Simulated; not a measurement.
## MnSe: exchange against strain, a fit and a prediction

How does one exchange coupling of MnSe follow strain? One row of the series is withheld as a test of the fit.

Main program and level: unnamed code; PBEsol with U = 4 eV on Mn d; plane-wave spin-polarised DFT, collinear, PAW, exchange couplings from one run's states; PAW set soft_1.

The database entry behind the starting cell differs from later determinations by our own check (about 0.4 % short), so it need not match the best structure at ambient conditions.

## (1) The starting structure

Symmetry: Fm-3m, No. 225, cubic system. The conventional cell has a = 5.440 Å, b = 5.440 Å, c = 5.440 Å, α = 90.00°, β = 90.00°, γ = 90.00°. Mn has 6 Se at 2.72 Å nearest. Nearest to Se lie 6 Mn at 2.72 Å. Farther neighbours and most contacts between anions are not listed.

## (2) The reference run

Contents of input.yaml:

```yaml
crystal:
  lattice:
    - [0.0, 2.72, 2.72]
    - [2.72, 0.0, 2.72]
    - [5.44, 5.44, 0.0]
  atoms:
    - { symbol: Mn, position: [0.0, 0.0, 0.0], spin: 4.5 }
    - { symbol: Mn, position: [0.0, 0.0, 0.5], spin: -4.5 }
    - { symbol: Se, position: [0.5, 0.5, 0.25] }
    - { symbol: Se, position: [0.5, 0.5, 0.75] }
magnetization:
  spin_polarized: true
kpoints:
  mp_grid: { grid: [10, 10, 5] }
  band_path:
    path:
      - [0.0, 0.0, 0.0]
      - [0.0, 0.0, -0.5]
      - [0.3125, 0.625, 0.125]
      - [0.3125, 0.6875, 0.5]
      - [0.5, 0.5, 0.5]
      - [0.0, 0.0, 0.0]
      - [0.34375, 0.6875, 0.6875]
    npoints: 11
hamiltonian:
  xc: pbesol
  hubbard:
    sites: [{ species: Mn, l: d, u_eff: 4.0, starting_ns: occupation_matrices }]
    projectors: ortho-atomic
  pseudopotentials: { kind: paw, paw: { folder: soft_1 }, xc_functional: pbe }
scf:
  occupations: { method: fermi_dirac, width: 0.05 }
  lower_state_search: "off"
output:
  write_bands: true
  eigenstates:
    nscf_kmesh: { grid: [10, 10, 5] }
    top_band: c62
    exchange_couplings: { magnetic: [{ species: Mn }] }
checkpoint:
  read: ground.run
```

Command:

```
$ dft run input.yaml --threads 4 --pin off --max-ram 8192MiB --backend cpu --events-out ev --progress --plain --runs-dir out
```

Numbers of over 12 decimals in the logs are rounded to 6 here.

Log:

```text
hamiltonian.hubbard.sites[].starting_ns: atoms 0, 1 take their starting occupation matrices from occupation_matrices, whose run converged
Engine: dft, x86_64-unknown-linux-gnu
Pseudopotentials: kind: paw
Pseudopotential: Mn, paw, valence charge 15, recommended cutoff 420 eV (normal), soft_1/Mn.paw
Pseudopotential: Se, paw, valence charge 16, recommended cutoff 420 eV (normal), soft_1/Se.paw
[...]
k-point 1 ↑: bands = [... 27 lower, 8.9704, 8.9704, 9.8417, 9.8417, 12.8243, 12.9859, 12.9859, 13.0714, ... 8 higher]
  k-point 2 ↑: bands = [... 27 lower, 8.7497, 8.7497, 10.1146, 10.1146, 12.7018, 12.9196, 12.9196, 13.5924, ... 8 higher]
  k-point 57 ↓: bands = [... 27 lower, 6.5446, 7.1663, 7.9778, 9.1247, 12.4059, 13.2818, 13.3792, 13.4231, ... 8 higher]
Occupation matrices written to <dir>
[key lines of the parts left out:]
SCF converged after 2 iterations
Magnetization: 0.0000 μB (31.0000 up, 31.0000 down)
Free energy (F): -18585.324464 eV
Fermi energy:    10.829302 eV
```

The job ended after 2.5 min (4 threads of Intel Xeon 6975P-C (Granite Rapids), shared host; peak memory 2.3 GiB; 9.7 min of CPU time).

The state is antiferromagnetic, the couplings are taken by the formula for constrained moments, and E = −Σ J_ij e_i·e_j over ordered pairs of unit vectors. The series follows the Mn–Mn pairs at 5.44 Å that are the strongest in this run. The other runs scale the cell and the atoms with it by 1 + ε, without relaxing, and converge the same order anew.

## (3) The series

| strain ε (%) | J (meV) | mean-field temperature (K) | largest moment (μB) | cheapest rotation on the mesh | gap |
| --- | --- | --- | --- | --- | --- |
| -4 | -4.063 | 157 | 4.32 | negative | open |
| -2 | -2.857 | 104 | 4.40 | not negative | open |
| -1 | ? | ? | ? | ? | ? |
| 0 | -1.917 | 64.5 | 4.46 | not negative | open |
| +1 | -1.515 | 48.6 | 4.50 | negative | open |
| +2 | -1.159 | 36.5 | 4.52 | negative | open |
| +4 | -0.5737 | 25.9 | 4.58 | negative | open |

The cheapest rotation is the lowest energy of a small turn of the moments; a negative one marks a state that is not the lowest by its couplings. Wanted: J at strain ε = -1 %.

## (4) The fit

J is a net of several terms, and no law is assured; as a first guess try a power of the distance, |J| ∝ d^(−n), a straight line of ln|J| against ln(1 + ε): ln|J| = a + b ln(1 + ε), with n = −b.

| x = ln(1 + ε) | y = ln\|J\| | x − x̄ | y − ȳ | fit |
| --- | --- | --- | --- | --- |
| -0.04082 | 1.402 | -0.0421 | 0.884 | 1.520 |
| -0.02020 | 1.050 | -0.0215 | 0.531 | 1.030 |
| 0 | 0.6508 | -0.00132 | 0.132 | 0.5498 |
| 0.009950 | 0.4154 | 0.00863 | -0.103 | 0.3133 |
| 0.01980 | 0.1476 | 0.0185 | -0.371 | 0.07911 |
| 0.03922 | -0.5556 | 0.0379 | -1.07 | -0.3824 |

With x̄ = 0.001325 and ȳ = 0.5183, least squares gives b = Σ(x − x̄)(y − ȳ)/Σ(x − x̄)² = -23.77 and a = ȳ − b x̄ = 0.5498. At x = -0.01005 the line gives y = 0.7887, so J = -2.20 meV.

## (5) Results

| Quantity | Value |
| --- | --- |
| J predicted by the fit | -2.20 meV |
| J of the withheld run | -2.37 meV |
| mean-field temperature of the withheld run | 83.6 K |
| largest moment of the withheld run | 4.43 μB |
| its cheapest rotation and gap | not negative, open |

What this shows: The fit predicts -2.20 meV, and the withheld run gave -2.37 meV: a miss of 7.1 %. The line holds the rows used within 19 % of J, so the simple law is only rough over this range. No exponent is read from so poor a fit. In 5 of the 7 runs the program gave no Tyablikov temperature (state not lowest and mean unsettled). Where the cheapest rotation is negative the state is not the lowest by its own couplings, or nearly so, and the mean-field temperature can be that of another order; the fit is made on J alone.

Caveats: Leaving out the upper third of the empty bands moves the rigid couplings by up to 12 % in these runs, a measure of how firm the rows are. Computed site moments are counted inside spheres whose size follows the cell. Atoms were strained with the cell and not relaxed. Temperatures are mean-field values for classical spins, which lie above the model's own transition. Against total energies, these couplings put the other orders at 22 meV («antiferro q=(0,1/2,1/2) +−», self-consistent 29) and 28 meV («ferro +», self-consistent 38) a magnetic atom above «antiferro q=(0,0,1/2) +−» (free energies at a smearing of 0.05 eV; pairs out to 10.9 Å, the last 1 Å of which moves the sums by up to 0.044 meV; q in fractions of the reciprocal vectors of the smallest cell). The cell is a database entry; whether it is the phase that this substance takes at low temperature was not checked, so the results belong to this structure alone. The program's own search for lower states was off in the run that this rests on.

[Logs and program files are shortened in this print: banners, set-up blocks, solver, clock and traceback lines can be left out without a mark of their own.]

[Logs are printed without paths, hosts, clocks, repeated set-up lines and the standing remarks that a program may print on its own settings, such as how far it seeks lower states.]

[Hosts, paths, dates, database ids (printed as entryN), source tags and the programs' standing remarks are cut or masked in the printed files.]

[Where a cell is said to come from a database of computed structures, the database is the Materials Project.]
